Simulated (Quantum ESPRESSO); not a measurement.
# Magnetic state of FeAgO2 from several starts, part 2 of 2

Aim: find out which collinear order of FeAgO2 costs least.

Quantum ESPRESSO 7.5; PBEsol with U = 4.5 eV on Fe d (ortho-atomic projectors); plane waves with GBRV 1.5 PBEsol potentials, no spin-orbit coupling.

So far, absolute magnetization (μB): step 2 (run 1, typed as ferro +) 5.00.

## (3) Run 2, typed as antiferro q=(1/2,1/2,1/2) +−

The cell is doubled to 8 atoms to hold this order. The wavevector q is in fractions of the reciprocal vectors of the crystal's primitive cell, as the cells of these inputs are built from it; moments change sign between cells as cos(2π q·R).

Input file pw.in:

```
&CONTROL
  calculation = 'scf'
  prefix = 'pwscf'
  outdir = './tmp'
  pseudo_dir = './pseudo'
  disk_io = 'nowf'
/
&SYSTEM
  ibrav = 0
  nat = 8
  ntyp = 4
  ecutwfc = 40
  ecutrho = 280
  nbnd = 60
  occupations = 'smearing'
  smearing = 'fd'
  degauss = 0.00367493
  nspin = 2
  starting_magnetization(1) = 0.25
  starting_magnetization(2) = -0.25
  starting_magnetization(3) = 0
  starting_magnetization(4) = 0
/
&ELECTRONS
  conv_thr = 1.6d-08
  electron_maxstep = 150
  mixing_beta = 0.3
/
ATOMIC_SPECIES
Fe1    55.8450 fe_pbesol_v1.5.uspp.F.UPF
Fe2    55.8450 fe_pbesol_v1.5.uspp.F.UPF
Ag    107.8682 ag_pbesol_v1.4.uspp.F.UPF
O      15.9990 o_pbesol_v1.2.uspp.F.UPF
CELL_PARAMETERS angstrom
   3.0391000000    1.7546252030   12.3933333334
   0.0000000000    1.7546252030   12.3933333334
   1.5195500000   -0.8773126016   12.3933333334
ATOMIC_POSITIONS crystal
Fe1     0.7500000000    0.5000000000    0.5000000000
Fe2     0.2500000000    0.5000000000    0.5000000000
Ag      0.0000000000    0.0000000000    0.0000000000
Ag      0.5000000000    0.0000000000    0.0000000000
O       0.9444000000    0.1112000000    0.1112000000
O       0.4444000000    0.1112000000    0.1112000000
O       0.5556000000    0.8888000000    0.8888000000
O       0.0556000000    0.8888000000    0.8888000000
K_POINTS automatic
4 8 8 0 0 0
HUBBARD {ortho-atomic}
U Fe1-3d 4.5000
U Fe2-3d 4.5000
```

Run with:

```sh
$ OMP_NUM_THREADS=1 mpirun -n 4 pw.x -nk 4 -in pw.in > pw.out
```

Output:

```text
[banner, memory and clock lines left out]
Program PWSCF v.7.5 starts

     Message from routine setup:
     using ibrav=0 with symmetry is DISCOURAGED, use correct ibrav instead

     bravais-lattice index     =            0
     lattice parameter (alat)  =      24.3408  a.u.
     unit-cell volume          =     668.9680 (a.u.)^3
     number of atoms/cell      =            8
     number of atomic types    =            4
     number of electrons       =        94.00
     number of Kohn-Sham states=           60
     kinetic-energy cutoff     =      40.0000  Ry
     charge density cutoff     =     280.0000  Ry
     scf convergence threshold =      1.6E-08
     mixing beta               =       0.3000
     number of iterations used =            8  plain     mixing
     Exchange-correlation= SLA  PW   PSX  PSC
                           (   1   4  10   8   0   0   0)
     Hubbard projectors: ortho-atomic
     Hubbard parameters of DFT+U (Dudarev formulation) in eV:
     U(Fe1-3d) =  4.5000
     U(Fe2-3d) =  4.5000

     Internal variables: lda_plus_u =T, lda_plus_u_kind = 0

     Internal variables: orbital_resolved =F, hub_pot_fix =F, apply_U = F

     celldm(1)=  24.340784  celldm(2)=   0.000000  celldm(3)=   0.000000
     celldm(4)=   0.000000  celldm(5)=   0.000000  celldm(6)=   0.000000

     crystal axes: (cart. coord. in units of alat)
               a(1) = (   0.235944   0.136222   0.962171 )
               a(2) = (   0.000000   0.136222   0.962171 )
               a(3) = (   0.117972  -0.068111   0.962171 )

     reciprocal axes: (cart. coord. in units 2 pi/alat)
               b(1) = (  4.238290  2.446978 -0.346439 )
               b(2) = ( -4.238290  2.446978  0.692877 )
               b(3) = (  0.000000 -4.893956  0.692877 )

     PseudoPot. # 1 for Fe read from file:
     fe_pbesol_v1.5.uspp.F.UPF
     Pseudo is Ultrasoft + core correction, Zval = 16.0

     PseudoPot. # 2 for Fe read from file:
     fe_pbesol_v1.5.uspp.F.UPF
     Pseudo is Ultrasoft + core correction, Zval = 16.0

     PseudoPot. # 3 for Ag read from file:
     ag_pbesol_v1.4.uspp.F.UPF
     Pseudo is Ultrasoft + core correction, Zval = 19.0

     PseudoPot. # 4 for O  read from file:
     o_pbesol_v1.2.uspp.F.UPF
     Pseudo is Ultrasoft + core correction, Zval =  6.0

     atomic species   valence    mass     pseudopotential
     Fe1              16.00    55.84500     Fe( 1.00)
     Fe2              16.00    55.84500     Fe( 1.00)
     Ag               19.00   107.86820     Ag( 1.00)
     O                 6.00    15.99900     O ( 1.00)

     Starting magnetic structure
     atomic species   magnetization
     Fe1             0.250
     Fe2            -0.250
     Ag              0.000
     O               0.000

     12 Sym. Ops., with inversion, found ( 6 have fractional translation)

   Cartesian axes

     site n.     atom                  positions (alat units)
         1        Fe1    tau(   1) = (   0.2359442   0.1362224   1.6837999  )
         2        Fe2    tau(   2) = (   0.1179721   0.0681112   1.2027142  )
         3        Ag     tau(   3) = (   0.0000000   0.0000000   0.0000000  )
         4        Ag     tau(   4) = (   0.1179721   0.0681112   0.4810857  )
         5        O      tau(   5) = (   0.2359442   0.1362224   1.1226616  )
         6        O      tau(   6) = (   0.1179721   0.0681112   0.6415759  )
         7        O      tau(   7) = (   0.2359442   0.1362224   2.2449383  )
         8        O      tau(   8) = (   0.1179721   0.0681112   1.7638526  )

     number of k points=    35  Fermi-Dirac smearing, width (Ry)=  0.0037
                       cart. coord. in units 2pi/alat
        k(    1) = (   0.0000000   0.0000000   0.0000000), wk =   0.0039062
        k(    2) = (   0.0000000  -0.6117445   0.0866097), wk =   0.0234375
        k(    3) = (   0.0000000  -1.2234890   0.1732193), wk =   0.0234375
        k(    4) = (   0.0000000  -1.8352335   0.2598290), wk =   0.0234375
        k(    5) = (   0.0000000   2.4469781  -0.3464386), wk =   0.0117188
        [... 30 further k-points ...]

     Dense  grid:    53027 G-vectors     FFT dimensions: ( 144, 125, 125)

     Smooth grid:    22859 G-vectors     FFT dimensions: ( 100,  96,  96)

     Check: negative core charge=   -0.000025
     Generating pointlists ...
     new r_m :   0.0652 (alat units)  1.5864 (a.u.) for type    1
     new r_m :   0.0652 (alat units)  1.5864 (a.u.) for type    2
     new r_m :   0.0662 (alat units)  1.6114 (a.u.) for type    3
     new r_m :   0.0652 (alat units)  1.5864 (a.u.) for type    4

     Initial potential from superposition of free atoms

     starting charge      90.9999, renormalised to      94.0000

     STARTING HUBBARD OCCUPATIONS:

     =================== HUBBARD OCCUPATIONS ===================
     ------------------------ ATOM    1 ------------------------
     Tr[ns(  1)] (up, down, total) =   5.00000  0.00000  5.00000
     Atomic magnetic moment for atom   1 =   5.00000
     [... lines left out ...]
     ------------------------ ATOM    2 ------------------------
     Tr[ns(  2)] (up, down, total) =   0.00000  5.00000  5.00000
     Atomic magnetic moment for atom   2 =  -5.00000
     [... lines left out ...]
     Number of occupied Hubbard levels =   10.0000

     Atomic wfc used for Hubbard projectors are orthogonalized

     Starting wfcs are   68 randomized atomic wfcs

     Self-consistent Calculation

     iteration #  1     ecut=    40.00 Ry     beta= 0.30
     Davidson diagonalization with overlap
     ethr =  1.00E-02,  avg # of iterations =  2.3

     =================== HUBBARD OCCUPATIONS ===================
     ------------------------ ATOM    1 ------------------------
     Tr[ns(  1)] (up, down, total) =   4.96162  4.68489  9.64651
     Atomic magnetic moment for atom   1 =   0.27674
     [... lines left out ...]
     ------------------------ ATOM    2 ------------------------
     Tr[ns(  2)] (up, down, total) =   4.68489  4.96165  9.64654
     Atomic magnetic moment for atom   2 =  -0.27676
     [... lines left out ...]
     Number of occupied Hubbard levels =   19.2931

     total energy              =   -1186.58019299 Ry
     estimated scf accuracy    <      79.26505234 Ry

     total magnetization       =     0.00 Bohr mag/cell
     absolute magnetization    =     1.27 Bohr mag/cell

     iteration #  2     ecut=    40.00 Ry     beta= 0.30
     Davidson diagonalization with overlap
     ethr =  1.00E-02,  avg # of iterations =  4.4

     total energy              =   -1211.67114332 Ry
     estimated scf accuracy    <     187.29958074 Ry

     total magnetization       =     0.00 Bohr mag/cell
     absolute magnetization    =     0.29 Bohr mag/cell

     [... further iterations left out ...]

     iteration # 22     ecut=    40.00 Ry     beta= 0.30
     Davidson diagonalization with overlap
     ethr =  2.57E-10,  avg # of iterations =  1.6

     total energy              =   -1220.06739907 Ry
     estimated scf accuracy    <       0.00000006 Ry

     total magnetization       =    -0.00 Bohr mag/cell
     absolute magnetization    =     9.85 Bohr mag/cell

     iteration # 23     ecut=    40.00 Ry     beta= 0.30
     Davidson diagonalization with overlap
     ethr =  6.37E-11,  avg # of iterations =  1.9

     Magnetic moment per site  (integrated on atomic sphere of radius R)
     atom   1 (R=0.065)  charge= 13.0666  magn=  3.9923
     atom   2 (R=0.065)  charge= 13.0666  magn= -3.9923
     atom   3 (R=0.066)  charge= 15.3501  magn= -0.0000
     atom   4 (R=0.066)  charge= 15.3501  magn= -0.0000
     atom   5 (R=0.065)  charge=  5.5689  magn= -0.2690
     atom   6 (R=0.065)  charge=  5.5689  magn=  0.2690
     atom   7 (R=0.065)  charge=  5.5689  magn= -0.2690
     atom   8 (R=0.065)  charge=  5.5689  magn=  0.2690

     End of self-consistent calculation

     =================== HUBBARD OCCUPATIONS ===================
     ------------------------ ATOM    1 ------------------------
     Tr[ns(  1)] (up, down, total) =   4.97920  0.71043  5.68963
     Atomic magnetic moment for atom   1 =   4.26877
     [... lines left out ...]
     ------------------------ ATOM    2 ------------------------
     Tr[ns(  2)] (up, down, total) =   0.71045  4.97920  5.68965
     Atomic magnetic moment for atom   2 =  -4.26874
     [... lines left out ...]
     Number of occupied Hubbard levels =   11.3793

     [... lines left out ...]
     the Fermi energy is    12.0951 ev

!    total energy              =   -1220.06739910 Ry
     estimated scf accuracy    <          7.9E-09 Ry
     smearing contrib. (-TS)   =      -0.00000001 Ry
     internal energy E=F+TS    =   -1220.06739909 Ry

     The total energy is F=E-TS. E is the sum of the following terms:
     one-electron contribution =    -636.22976615 Ry
     hartree contribution      =     360.09942255 Ry
     xc contribution           =    -143.98626597 Ry
     ewald contribution        =    -800.14341368 Ry
     Hubbard energy            =       0.19262416 Ry

     total magnetization       =    -0.00 Bohr mag/cell
     absolute magnetization    =     9.85 Bohr mag/cell

     convergence has been achieved in  23 iterations
```

Elapsed: 27 min, on 4 MPI ranks of Arm Neoverse V1, shared host; peak memory 3.3 GiB.

Spin moment in the atom's sphere by atom:

```tsv
atom	spin moment in the atom's sphere (μB)
Fe1	3.99
Fe2	-3.99
Ag3	0.00
Ag4	0.00
O5	-0.27
O6	0.27
O7	-0.27
O8	0.27
```

Numbers from this step:

| Quantity | Value |
| --- | --- |
| smearing term TS | 1.29e-7 eV |
| magnetization | 0 μB |
| absolute magnetization | 9.845 μB |
| final state | antiferromagnetic |

Spin density in the bc plane at fractional x = 0.000, with atoms of Ag and O within 0.2 Å of it.

Values in e/Å³, 13 rows by 16 columns, each cell a mean:
```
 0.01  0.00 -0.07 -0.15 -0.03 -0.03 -0.01  0.00  0.01  0.01  0.01  0.01  0.00  0.19  0.24  0.02
 0.03  0.00  0.00 -0.02 -0.05 -0.04 -0.08 -0.01  0.00  0.00 -0.01  0.00  0.02  0.01  0.15  0.29
 0.18  0.04 -0.01 -0.01 -0.01 -0.01 -0.06 -0.18 -0.05 -0.01 -0.01  0.00  0.00  0.01  0.00  0.06
 0.02  0.06  0.02  0.00  0.00 -0.01 -0.01 -0.10 -0.36 -0.14 -0.01  0.01  0.01  0.00  0.00  0.00
 0.01  0.06  0.03  0.01  0.00  0.00  0.00 -0.01 -0.10 -0.47 -0.23 -0.01 -0.01 -0.01  0.00  0.00
 0.01  0.01  0.11  0.10  0.01  0.00  0.00  0.01  0.00 -0.06 -0.40 -0.28 -0.03  0.00  0.01  0.01
 0.00 -0.01  0.01  0.18  0.28  0.05  0.00  0.00  0.00  0.00 -0.03 -0.21 -0.23 -0.03  0.01  0.00
-0.01 -0.01  0.00  0.01  0.19  0.46  0.12  0.00  0.00 -0.01  0.00  0.00 -0.06 -0.12 -0.03 -0.01
 0.00  0.01  0.01  0.01  0.00  0.13  0.48  0.17  0.01  0.00  0.00  0.00 -0.01 -0.02 -0.05 -0.02
 0.00  0.00  0.00 -0.01 -0.01  0.00  0.08  0.33  0.15  0.01  0.01  0.01  0.00 -0.01 -0.06 -0.03
-0.12  0.00 -0.01 -0.01  0.00  0.01  0.01  0.02  0.15  0.09  0.01  0.01  0.01  0.01 -0.01 -0.17
-0.23 -0.23 -0.02 -0.01 -0.01  0.01  0.00  0.00  0.00  0.06  0.05  0.05  0.03  0.00  0.00 -0.01
-0.01 -0.16 -0.25 -0.01 -0.01 -0.01 -0.01 -0.01  0.00  0.01  0.02  0.02  0.13  0.12  0.01  0.00
```
Columns run along b (12.5 Å), rows up along c (12.5 Å). Atoms in or near the plane, at fractional coordinates: Ag at (0.00, 0.00), O at (0.11, 0.11), O at (0.89, 0.89).

Valence density in the bc plane at fractional x = 0.000, with atoms of Ag and O within 0.2 Å of it. It is the smooth field of the valence electrons, not physical close to the nuclei.

Values in e/Å³, 13 rows by 16 columns, each cell a mean:
```
10  7  2  3  1  0  0  0  0  0  0  0  0  3  4  3
 2  9  7  1  1  1  0  0  0  0  0  0  0  0  2  5
 3  1  4  3  1  1  0  1  0  0  0  0  0  0  0  1
 1  2  1  1  1  0  0  0  1  1  0  0  0  0  0  0
 0  0  1  0  0  0  0  0  0  1  1  0  0  0  0  0
 0  0  0  0  0  0  0  0  0  0  1  1  0  0  0  0
 0  0  0  1  1  0  0  0  0  0  0  1  1  0  0  0
 0  0  0  0  1  1  0  0  0  0  0  0  0  0  0  0
 0  0  0  0  0  1  1  0  0  0  0  0  0  1  0  0
 0  0  0  0  0  0  0  1  1  0  0  1  1  1  2  1
 2  0  0  0  0  0  0  0  0  0  1  0  3  5  1  3
 4  4  0  0  0  0  0  0  0  0  0  1  1  5 10  3
 5  3  4  1  0  0  0  0  0  0  0  0  3  3  4 10
```
Columns run along b (12.5 Å), rows up along c (12.5 Å). Atoms in or near the plane, at fractional coordinates: Ag at (0.00, 0.00), O at (0.11, 0.11), O at (0.89, 0.89).

## (4) Start 3: antiferro q=(0,0,1/2) +−

The cell is doubled to 8 atoms to hold this order.

Input file pw.in:

```
&CONTROL
  calculation = 'scf'
  prefix = 'pwscf'
  outdir = './tmp'
  pseudo_dir = './pseudo'
  disk_io = 'nowf'
/
&SYSTEM
  ibrav = 0
  nat = 8
  ntyp = 4
  ecutwfc = 40
  ecutrho = 280
  nbnd = 60
  occupations = 'smearing'
  smearing = 'fd'
  degauss = 0.00367493
  nspin = 2
  starting_magnetization(1) = 0.25
  starting_magnetization(2) = -0.25
  starting_magnetization(3) = 0
  starting_magnetization(4) = 0
/
&ELECTRONS
  conv_thr = 1.6d-08
  electron_maxstep = 150
  mixing_beta = 0.3
/
ATOMIC_SPECIES
Fe1    55.8450 fe_pbesol_v1.5.uspp.F.UPF
Fe2    55.8450 fe_pbesol_v1.5.uspp.F.UPF
Ag    107.8682 ag_pbesol_v1.4.uspp.F.UPF
O      15.9990 o_pbesol_v1.2.uspp.F.UPF
CELL_PARAMETERS angstrom
   1.5195500000    0.8773126015    6.1966666667
  -1.5195500000    0.8773126015    6.1966666667
   0.0000000000   -3.5092504062   12.3933333334
ATOMIC_POSITIONS crystal
Fe1     0.5000000000    0.5000000000    0.2500000000
Fe2     0.5000000000    0.5000000000    0.7500000000
Ag      0.0000000000    0.0000000000    0.0000000000
Ag      0.0000000000    0.0000000000    0.5000000000
O       0.1112000000    0.1112000000    0.0556000000
O       0.1112000000    0.1112000000    0.5556000000
O       0.8888000000    0.8888000000    0.4444000000
O       0.8888000000    0.8888000000    0.9444000000
K_POINTS automatic
8 8 4 0 0 0
HUBBARD {ortho-atomic}
U Fe1-3d 4.5000
U Fe2-3d 4.5000
```

Output:

```text
     [... lines left out ...]
Program PWSCF v.7.5 starts
     [... lines left out ...]
     number of atoms/cell      =            8
     [... lines left out ...]
     number of electrons       =        94.00
     number of Kohn-Sham states=           60
     kinetic-energy cutoff     =      40.0000  Ry
     charge density cutoff     =     280.0000  Ry
     scf convergence threshold =      1.6E-08
     [... lines left out ...]
      4 Sym. Ops., with inversion, found ( 2 have fractional translation)
     [... lines left out ...]
     number of k points=    78  Fermi-Dirac smearing, width (Ry)=  0.0037
     [... lines left out ...]
     iteration # 21     ecut=    40.00 Ry     beta= 0.30
     [... lines left out ...]
     Magnetic moment per site  (integrated on atomic sphere of radius R)
     atom   1 (R=0.130)  charge= 13.0680  magn=  3.9745
     atom   2 (R=0.130)  charge= 13.0680  magn= -3.9745
     atom   3 (R=0.132)  charge= 15.3498  magn= -0.0000
     atom   4 (R=0.132)  charge= 15.3498  magn= -0.0000
     atom   5 (R=0.130)  charge=  5.5675  magn=  0.0841
     atom   6 (R=0.130)  charge=  5.5675  magn= -0.0841
     atom   7 (R=0.130)  charge=  5.5675  magn=  0.0841
     atom   8 (R=0.130)  charge=  5.5675  magn= -0.0841
     [... lines left out ...]
     Tr[ns(  1)] (up, down, total) =   4.97449  0.71813  5.69262
     [... lines left out ...]
     Tr[ns(  2)] (up, down, total) =   0.71812  4.97449  5.69261
     [... lines left out ...]
     the Fermi energy is    12.1084 ev
!    total energy              =   -1220.06923114 Ry
     estimated scf accuracy    <       0.00000001 Ry
     smearing contrib. (-TS)   =      -0.00000002 Ry
     [... lines left out ...]
     total magnetization       =     0.00 Bohr mag/cell
     absolute magnetization    =     9.04 Bohr mag/cell
     convergence has been achieved in  21 iterations
```

The job ended after 15 min (4 MPI ranks; peak memory 1.6 GiB).

Spin moment in the atom's sphere by atom:

```tsv
atom	spin moment in the atom's sphere (μB)
Fe1	3.97
Fe2	-3.97
Ag3	0.00
Ag4	0.00
O5	0.08
O6	-0.08
O7	0.08
O8	-0.08
```

This step gave:

```
smearing term TS       : 2.26e-7 eV
magnetization          : 0 μB
absolute magnetization : 9.044 μB
final state            : antiferromagnetic
```

## (5) Ranking

An order is kept where moments of 0.15 μB or more survive with the typed signs; meshes match where a doubled cell samples the same k points as the first cell.

Orders:

```tsv
start	final state	typed order kept	energy over the lowest (meV a seeded atom)	largest site moment (μB)	net moment (μB a cell of the first run)	mesh matched	CPU time (s)
ferro +	ferromagnetic	yes	18.93	3.995	5	yes	748.3
antiferro q=(1/2,1/2,1/2) +-	antiferromagnetic	yes	12.46	3.992	0	yes	6592
antiferro q=(0,0,1/2) +-	antiferromagnetic	yes	0	3.975	0	yes	3624
```

## (6) Energy mapping

E = −Σ J e·e over ordered pairs of unit vectors, so each pair counts twice. As many shells are taken as there are differences of energy, so the couplings are solved for and no residual tests the model; further shells are folded in, and shells whose pairs keep their relative signs in all orders cancel and are not probed. Couplings from the energies:

```tsv
pair	distance (Å)	neighbours an atom	J (meV)
Fe-Fe	3.039	6	-2.097
Fe-Fe	6.44	6	-0.5392
```

## (7) Occupations of the corrected shells in the lowest state

Occupations of the Hubbard shells:

```tsv
block	type	shell	spin	electrons	occupation numbers
1	Fe1	3d	up	4.974	0.993 0.993 0.996 0.996 0.997
1	Fe1	3d	down	0.7181	0.054 0.069 0.077 0.253 0.264
2	Fe2	3d	up	0.7181	0.054 0.069 0.077 0.253 0.264
2	Fe2	3d	down	4.974	0.993 0.993 0.996 0.996 0.997
```

## (8) What came out

- lowest state found: antiferromagnetic (from antiferro q=(0,0,1/2) +-)
- largest site moment: 3.97 μB
- next state with moments: antiferromagnetic, 12.5 meV a seeded atom higher
- J of the weightiest shell (Fe-Fe, 3.04 Å; E = −Σ J e·e, ordered pairs): -2.10 meV

What this shows: The largest moment changes by 0.52 % between the kept orders, as for well localised moments. Only these 3 starts were compared; other wavevectors, canted and longer-period orders were not.

[Logs and program files are shortened in this print: banners, set-up blocks, solver, clock and traceback lines can be left out without a mark of their own.]

[Logs are printed without paths, hosts, clocks, repeated set-up lines and the standing remarks that a program may print on its own settings, such as how far it seeks lower states.]

[Hosts, paths, dates, database ids (printed as entryN), source tags and the programs' standing remarks are cut or masked in the printed files.]

[Where a cell is said to come from a database of computed structures, the database is the Materials Project.]
